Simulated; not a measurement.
**V_N (site 1) (+2) in a 126-atom cell of Si3N4 (P6_3/m)**

Aim: the structure, spin and electronic states of V_N (site 1) in Si3N4 (P6_3/m) with charge +2. The model is a cell of 126 host atoms with 1 N taken out.

Program: an electronic-structure code. Level of theory: plane-wave PAW DFT, PBEsol; relaxation and single points of a defect supercell at fixed charge in a uniform background. Results are calculated unless marked as measured.

Most raw output is cut from this account.

### Step 1. Set-up

The cell holds 125 atoms: 54 Si and 71 N. Its edges and angles: a = 13.206 Å, b = 13.206 Å, c = 8.731 Å, α = 90.0°, β = 90.0°, γ = 120.0°. It derives from Si3N4 (space group P6_3/m). Nearest the centre at fractional (0.576, 0.453, 0.583): Si100 at 1.74 Å, Si59 at 1.74 Å, Si56 at 1.74 Å, N62 at 2.78 Å, N122 at 2.82 Å, N81 at 2.82 Å, N115 at 2.82 Å, N74 at 2.82 Å. The cell carries charge +2.

Known beforehand: the electronic dielectric constant, (4.29, 4.29, 4.37), and the static one, (8.29, 8.29, 8.25), from a response run on this crystal (DFPT, PBEsol) at that run's own cell.

The cell's shortest repeat is 8.7 Å.

The total moment is held at 1 μB.

### Step 2. Relaxation, PBEsol

Random displacements of about 0.05 Å break the site symmetry at the start, so that the relaxation can reach a distorted minimum if there is one. Forces are taken at one point at (¼, ¼, ¼). The cell holds 2 electrons fewer than the neutral one, with a uniform background that keeps it neutral on the whole. The electron count is odd, so at least one spin is unpaired; this run locks the moment at 1 μB.

A first try with fixed occupations did not converge (80 cycles in all, 2.8 min). This run has a Fermi–Dirac width of 0.01 eV.

Contents of qp2_M1.relax_smeared/input.yaml:

```yaml
crystal:
  lattice:
    - [11.43668588, 6.60297367, 0.0]
    - [-11.43668588, 6.60297367, 0.0]
    - [0.0, 0.0, 8.73076733]
  atoms:
    - { symbol: Si, position: [0.01950046, 0.80655545, 0.25] }
    - { symbol: Si, position: [0.3528338, 0.47322211, 0.25] }
    - { symbol: Si, position: [0.68616713, 0.13988878, 0.25] }
    - { symbol: Si, position: [0.21294502, 0.01950046, 0.08333333] }
    - { symbol: Si, position: [0.54627835, 0.68616713, 0.08333333] }
    - { symbol: Si, position: [0.87961168, 0.3528338, 0.08333333] }
    - { symbol: Si, position: [0.13988878, 0.45372165, 0.08333333] }
    - { symbol: Si, position: [0.47322211, 0.12038832, 0.08333333] }
    - { symbol: Si, position: [0.80655545, 0.78705498, 0.08333333] }
    - { symbol: Si, position: [0.19344455, 0.21294502, 0.25] }
    - { symbol: Si, position: [0.52677789, 0.87961168, 0.25] }
    - { symbol: Si, position: [0.86011122, 0.54627835, 0.25] }
    - { symbol: Si, position: [0.12038832, 0.6471662, 0.25] }
    - { symbol: Si, position: [0.45372165, 0.31383287, 0.25] }
    - { symbol: Si, position: [0.78705498, 0.98049954, 0.25] }
    - { symbol: Si, position: [0.31383287, 0.86011122, 0.08333333] }
    - { symbol: Si, position: [0.6471662, 0.52677789, 0.08333333] }
    - { symbol: Si, position: [0.98049954, 0.19344455, 0.08333333] }
    - { symbol: "N", position: [0.0, 0.66666667, 0.25] }
    - { symbol: "N", position: [0.33333333, 0.33333333, 0.25] }
    - { symbol: "N", position: [0.66666667, 0.0, 0.25] }
    - { symbol: "N", position: [0.0, 0.33333333, 0.08333333] }
    - { symbol: "N", position: [0.33333333, 0.0, 0.08333333] }
    - { symbol: "N", position: [0.66666667, 0.66666667, 0.08333333] }
    - { symbol: "N", position: [0.21345843, 0.45653274, 0.25] }
    - { symbol: "N", position: [0.54679176, 0.12319941, 0.25] }
    - { symbol: "N", position: [0.8801251, 0.78986608, 0.25] }
    - { symbol: "N", position: [0.09025902, 0.8801251, 0.08333333] }
    - { symbol: "N", position: [0.42359235, 0.54679176, 0.08333333] }
    - { symbol: "N", position: [0.75692569, 0.21345843, 0.08333333] }
    - { symbol: "N", position: [0.12319941, 0.57640765, 0.08333333] }
    - { symbol: "N", position: [0.45653274, 0.24307431, 0.08333333] }
    - { symbol: "N", position: [0.78986608, 0.90974098, 0.08333333] }
    - { symbol: "N", position: [0.21013392, 0.09025902, 0.25] }
    - { symbol: "N", position: [0.54346726, 0.75692569, 0.25] }
    - { symbol: "N", position: [0.87680059, 0.42359235, 0.25] }
    - { symbol: "N", position: [0.1198749, 0.21013392, 0.08333333] }
    - { symbol: "N", position: [0.45320824, 0.87680059, 0.08333333] }
    - { symbol: "N", position: [0.78654157, 0.54346726, 0.08333333] }
    - { symbol: "N", position: [0.24307431, 0.78654157, 0.25] }
    - { symbol: "N", position: [0.57640765, 0.45320824, 0.25] }
    - { symbol: "N", position: [0.90974098, 0.1198749, 0.25] }
    - { symbol: Si, position: [0.01950046, 0.80655545, 0.58333333] }
    - { symbol: Si, position: [0.3528338, 0.47322211, 0.58333333] }
    - { symbol: Si, position: [0.68616713, 0.13988878, 0.58333333] }
    - { symbol: Si, position: [0.21294502, 0.01950046, 0.41666667] }
    - { symbol: Si, position: [0.54627835, 0.68616713, 0.41666667] }
    - { symbol: Si, position: [0.87961168, 0.3528338, 0.41666667] }
    - { symbol: Si, position: [0.13988878, 0.45372165, 0.41666667] }
    - { symbol: Si, position: [0.47322211, 0.12038832, 0.41666667] }
    - { symbol: Si, position: [0.80655545, 0.78705498, 0.41666667] }
    - { symbol: Si, position: [0.19344455, 0.21294502, 0.58333333] }
    - { symbol: Si, position: [0.52677789, 0.87961168, 0.58333333] }
    - { symbol: Si, position: [0.86011122, 0.54627835, 0.58333333] }
    - { symbol: Si, position: [0.12038832, 0.6471662, 0.58333333] }
    - { symbol: Si, position: [0.45372165, 0.31383287, 0.58333333] }
    - { symbol: Si, position: [0.78705498, 0.98049954, 0.58333333] }
    - { symbol: Si, position: [0.31383287, 0.86011122, 0.41666667] }
    - { symbol: Si, position: [0.6471662, 0.52677789, 0.41666667] }
    - { symbol: Si, position: [0.98049954, 0.19344455, 0.41666667] }
    - { symbol: "N", position: [0.0, 0.66666667, 0.58333333] }
    - { symbol: "N", position: [0.33333333, 0.33333333, 0.58333333] }
    - { symbol: "N", position: [0.66666667, 0.0, 0.58333333] }
    - { symbol: "N", position: [0.0, 0.33333333, 0.41666667] }
    - { symbol: "N", position: [0.33333333, 0.0, 0.41666667] }
    - { symbol: "N", position: [0.66666667, 0.66666667, 0.41666667] }
    - { symbol: "N", position: [0.21345843, 0.45653274, 0.58333333] }
    - { symbol: "N", position: [0.54679176, 0.12319941, 0.58333333] }
    - { symbol: "N", position: [0.8801251, 0.78986608, 0.58333333] }
    - { symbol: "N", position: [0.09025902, 0.8801251, 0.41666667] }
    - { symbol: "N", position: [0.42359235, 0.54679176, 0.41666667] }
    - { symbol: "N", position: [0.75692569, 0.21345843, 0.41666667] }
    - { symbol: "N", position: [0.12319941, 0.57640765, 0.41666667] }
    - { symbol: "N", position: [0.45653274, 0.24307431, 0.41666667] }
    - { symbol: "N", position: [0.78986608, 0.90974098, 0.41666667] }
    - { symbol: "N", position: [0.21013392, 0.09025902, 0.58333333] }
    - { symbol: "N", position: [0.54346726, 0.75692569, 0.58333333] }
    - { symbol: "N", position: [0.87680059, 0.42359235, 0.58333333] }
    - { symbol: "N", position: [0.1198749, 0.21013392, 0.41666667] }
    - { symbol: "N", position: [0.45320824, 0.87680059, 0.41666667] }
    - { symbol: "N", position: [0.78654157, 0.54346726, 0.41666667] }
    - { symbol: "N", position: [0.24307431, 0.78654157, 0.58333333] }
    - { symbol: "N", position: [0.90974098, 0.1198749, 0.58333333] }
    - { symbol: Si, position: [0.01950046, 0.80655545, 0.91666667] }
    - { symbol: Si, position: [0.3528338, 0.47322211, 0.91666667] }
    - { symbol: Si, position: [0.68616713, 0.13988878, 0.91666667] }
    - { symbol: Si, position: [0.21294502, 0.01950046, 0.75] }
    - { symbol: Si, position: [0.54627835, 0.68616713, 0.75] }
    - { symbol: Si, position: [0.87961168, 0.3528338, 0.75] }
    - { symbol: Si, position: [0.13988878, 0.45372165, 0.75] }
    - { symbol: Si, position: [0.47322211, 0.12038832, 0.75] }
    - { symbol: Si, position: [0.80655545, 0.78705498, 0.75] }
    - { symbol: Si, position: [0.19344455, 0.21294502, 0.91666667] }
    - { symbol: Si, position: [0.52677789, 0.87961168, 0.91666667] }
    - { symbol: Si, position: [0.86011122, 0.54627835, 0.91666667] }
    - { symbol: Si, position: [0.12038832, 0.6471662, 0.91666667] }
    - { symbol: Si, position: [0.45372165, 0.31383287, 0.91666667] }
    - { symbol: Si, position: [0.78705498, 0.98049954, 0.91666667] }
    - { symbol: Si, position: [0.31383287, 0.86011122, 0.75] }
    - { symbol: Si, position: [0.6471662, 0.52677789, 0.75] }
    - { symbol: Si, position: [0.98049954, 0.19344455, 0.75] }
    - { symbol: "N", position: [0.0, 0.66666667, 0.91666667] }
    - { symbol: "N", position: [0.33333333, 0.33333333, 0.91666667] }
    - { symbol: "N", position: [0.66666667, 0.0, 0.91666667] }
    - { symbol: "N", position: [0.0, 0.33333333, 0.75] }
    - { symbol: "N", position: [0.33333333, 0.0, 0.75] }
    - { symbol: "N", position: [0.66666667, 0.66666667, 0.75] }
    - { symbol: "N", position: [0.21345843, 0.45653274, 0.91666667] }
    - { symbol: "N", position: [0.54679176, 0.12319941, 0.91666667] }
    - { symbol: "N", position: [0.8801251, 0.78986608, 0.91666667] }
    - { symbol: "N", position: [0.09025902, 0.8801251, 0.75] }
    - { symbol: "N", position: [0.42359235, 0.54679176, 0.75] }
    - { symbol: "N", position: [0.75692569, 0.21345843, 0.75] }
    - { symbol: "N", position: [0.12319941, 0.57640765, 0.75] }
    - { symbol: "N", position: [0.45653274, 0.24307431, 0.75] }
    - { symbol: "N", position: [0.78986608, 0.90974098, 0.75] }
    - { symbol: "N", position: [0.21013392, 0.09025902, 0.91666667] }
    - { symbol: "N", position: [0.54346726, 0.75692569, 0.91666667] }
    - { symbol: "N", position: [0.87680059, 0.42359235, 0.91666667] }
    - { symbol: "N", position: [0.1198749, 0.21013392, 0.75] }
    - { symbol: "N", position: [0.45320824, 0.87680059, 0.75] }
    - { symbol: "N", position: [0.78654157, 0.54346726, 0.75] }
    - { symbol: "N", position: [0.24307431, 0.78654157, 0.91666667] }
    - { symbol: "N", position: [0.57640765, 0.45320824, 0.91666667] }
    - { symbol: "N", position: [0.90974098, 0.1198749, 0.91666667] }
  host:
    repeats: [1, 1, 3]
    atoms:
      - { symbol: Si, position: [0.01950046, 0.80655545, 0.75] }
      - { symbol: Si, position: [0.3528338, 0.47322211, 0.75] }
      # ... 40 more atoms of the perfect host
total_charge: 2
basis:
  ecutwfc: 420
  xc_grid: 2
hamiltonian:
  xc: pbesol
  pseudopotentials: { kind: paw, paw: { folder: soft_1 }, xc_functional: pbe }
kpoints:
  mp_grid: { grid: [1, 1, 1], shift: [0.25, 0.25, 0.25] }
magnetization:
  spin_polarized: true
  initial_magnetization: 1
  spin_locking: { lock_magnetization: hard }
scf:
  occupations: { method: fermi_dirac, width: 0.01 }
  max_iter: 80
output:
  forces: true
  charged_corrections:
    epsilon: [4.29, 4.29, 4.37]
    static_epsilon: [8.29, 8.29, 8.25]
    defect_position: [0.576408, 0.453208, 0.583333]
relax:
  f_tol: 0.02
  max_steps: 80
  random_displacement: { amplitude: 0.05, seed: 1797 }
checkpoint:
  write: "../qp2_M1.relax_smeared.run"
  compress: false
  write_wavefunctions: true
  write_every: 100000
```

Command:

```sh
dft run input.yaml --threads 8 --pin off --max-ram 22609MiB --backend cpu --events-out ev --progress --plain --runs-dir out
```

Run time: 5.3 min. Hardware: 8 threads of Arm Neoverse V2, shared host; peak memory 5.5 GiB.

The steps of the relaxation:

| step | energy less that of the first step (eV) | largest force component (eV/Å) |
| --- | --- | --- |
| 1 | 0.0000 | 3.0775 |
| 2 | -3.2849 | 1.9264 |
| 3 | -5.1788 | 0.1997 |
| 4 | -5.1905 | 0.0619 |
| 5 | -5.1920 | 0.0647 |
| 6 | -5.1918 | 0.0863 |
| 7 | -5.1929 | 0.0118 |

Relaxation step 6 was tried and not accepted.

The atoms that moved most (Å, from the sites as typed, ahead of the random displacement):

| atom | dx | dy | dz | length |
| --- | --- | --- | --- | --- |
| Si56 | 0.004 | -0.063 | -0.001 | 0.064 |
| N115 | 0.018 | 0.052 | -0.009 | 0.056 |
| N74 | 0.018 | 0.052 | 0.008 | 0.055 |
| N122 | 0.007 | -0.045 | -0.022 | 0.051 |
| N81 | 0.007 | -0.046 | 0.019 | 0.050 |
| N62 | -0.005 | 0.034 | 0.000 | 0.034 |
| N76 | 0.008 | 0.032 | -0.001 | 0.033 |
| Si44 | -0.028 | 0.013 | 0.001 | 0.031 |

The largest force component ends at 0.0118 eV/Å, within the tolerance of 0.02 eV/Å. The energy fell by 5.19 eV, counted from the randomly displaced start.

The atoms nearest to the centre after the run:

```
 atom  distance (Å)
Si100         1.726
 Si59         1.729
 Si56         1.805
  N62         2.754
 N122         2.776
  N81         2.778
 N115         2.779
  N74         2.780
 N107         2.830
  N66         2.831
```

### Step 3. Single point

The relaxed structure is kept and the sampling changed to a 2×2×2 shifted mesh. This run also reports how far each state near the gap is spread, and the spin density at the nuclei.

The sampling is now a 2×2×2 shifted mesh.

Contents of qp2_M1.point/input.yaml:

```yaml
crystal:
  checkpoint: "../qp2_M1.relax_smeared.run"
  host: checkpoint
total_charge: 2
basis:
  ecutwfc: 420
  xc_grid: 2
hamiltonian:
  xc: pbesol
  pseudopotentials: { kind: paw, paw: { folder: soft_1 }, xc_functional: pbe }
kpoints:
  mp_grid: { grid: [2, 2, 2], shift: [0.5, 0.5, 0.5] }
magnetization:
  spin_polarized: true
  initial_magnetization: 1
  spin_locking: { lock_magnetization: hard }
scf:
  occupations: { method: fermi_dirac, width: 0.01 }
  max_iter: 80
output:
  forces: true
  eigenvalues: true
  charged_corrections:
    epsilon: [4.29, 4.29, 4.37]
    static_epsilon: [8.29, 8.29, 8.25]
    defect_position: [0.576408, 0.453208, 0.583333]
  eigenstates: { localisation: true }
  populations: true
  efg: {}
checkpoint:
  read: "../qp2_M1.relax_smeared.run"
  write: "../qp2_M1.point.run"
  compress: false
  write_wavefunctions: false
  write_every: 100000
```

Wall time 5.2 min (8 threads); peak memory 16 GiB; 36 min of CPU time.

Under PBEsol at a 2×2×2 shifted mesh the largest force component on this structure is 0.13 eV/Å, so it isn't at rest in these settings.

From eigenstates.tsv, first k-point; energies on the run's zero. The participation number counts the atoms that a state is spread over, of 125; bands count from 0.

```
spin  band  energy (eV)  occupation  participation  largest share on  share
down   279        7.560        1.00           21.4               N19   0.09
down   280        7.589        1.00           58.5               N64   0.04
down   281        7.646        1.00           36.7              N103   0.05
down   282        7.756        1.00           31.0              N105   0.07
down   283        7.768        1.00           59.3              N104   0.05
down   284        7.846        0.84           40.4               N64   0.06
down   285       10.354        0.00            6.9             Si100   0.26
down   286       10.508        0.00            7.2              Si56   0.31
down   287       12.279        0.00           24.0              Si56   0.12
down   288       12.659        0.00          106.7              Si46   0.02
down   289       12.702        0.00          109.4              Si52   0.02
  up   279        7.502        1.00           22.2               N19   0.08
  up   280        7.549        1.00           62.6               N64   0.03
  up   281        7.604        1.00           37.0              N103   0.07
  up   282        7.700        1.00           28.1              N105   0.06
  up   283        7.730        1.00           71.1              N104   0.03
  up   284        7.795        1.00           47.0               N64   0.05
  up   285       10.348        0.00            6.8             Si100   0.26
  up   286       10.502        0.00            7.2              Si56   0.31
  up   287       12.275        0.00           24.0              Si56   0.12
  up   288       12.656        0.00          106.6              Si46   0.02
  up   289       12.699        0.00          109.4              Si52   0.02
```

Valence electrons by atom (Löwdin), nearest atoms first, with the excess over far atoms of the same element, which can also hold differences between inequivalent host sites (the log counts sites from 0):

| atom | distance from the centre (Å) | electrons | excess |
| --- | --- | --- | --- |
| Si100 | 1.73 | 2.912 | 0.278 |
| Si59 | 1.73 | 2.912 | 0.278 |
| Si56 | 1.81 | 2.822 | 0.188 |
| N62 | 2.75 | 5.882 | -0.007 |
| N122 | 2.78 | 5.869 | -0.020 |
| N81 | 2.78 | 5.869 | -0.020 |
| N115 | 2.78 | 5.865 | -0.024 |
| N74 | 2.78 | 5.865 | -0.024 |

The atoms' spheres hold 0.72 of the 1 μB, none over 0.03 μB.

Contact couplings A = (2/3) μ0 ge μB gN μN ρs / (2S h), for each element's most abundant magnetic isotope:

```
 atom  isotope  distance from the centre (Å)  contact spin density (e/Å³)  A (MHz)
  Si3     29Si                          5.81                      -0.0227      3.0
 Si86     29Si                          5.81                      -0.0225      3.0
  Si6     29Si                          6.49                      -0.0218      2.9
 Si18     29Si                          8.11                      -0.0217      2.9
 Si60     29Si                          6.98                      -0.0213      2.8
 Si45     29Si                          5.03                      -0.0213      2.8
 Si48     29Si                          5.03                      -0.0213      2.8
Si101     29Si                          6.98                      -0.0213      2.8
 Si89     29Si                          5.02                      -0.0212      2.8
 Si11     29Si                          6.66                      -0.0206      2.7
```

[end of part 1 of 2]

[Logs are printed without paths, hosts, clocks, repeated set-up lines and the standing remarks that a program may print on its own settings, such as how far it seeks lower states.]

[Hosts, paths, dates, database ids (printed as entryN), source tags and the programs' standing remarks are cut or masked in the printed files.]

[A defect's name tells the site on which it was built; relaxed atoms can leave that site.]

[For some hosts the program warned that the k-mesh of the response run may be too coarse for force constants and the static dielectric constant; such warnings are not shown here.]
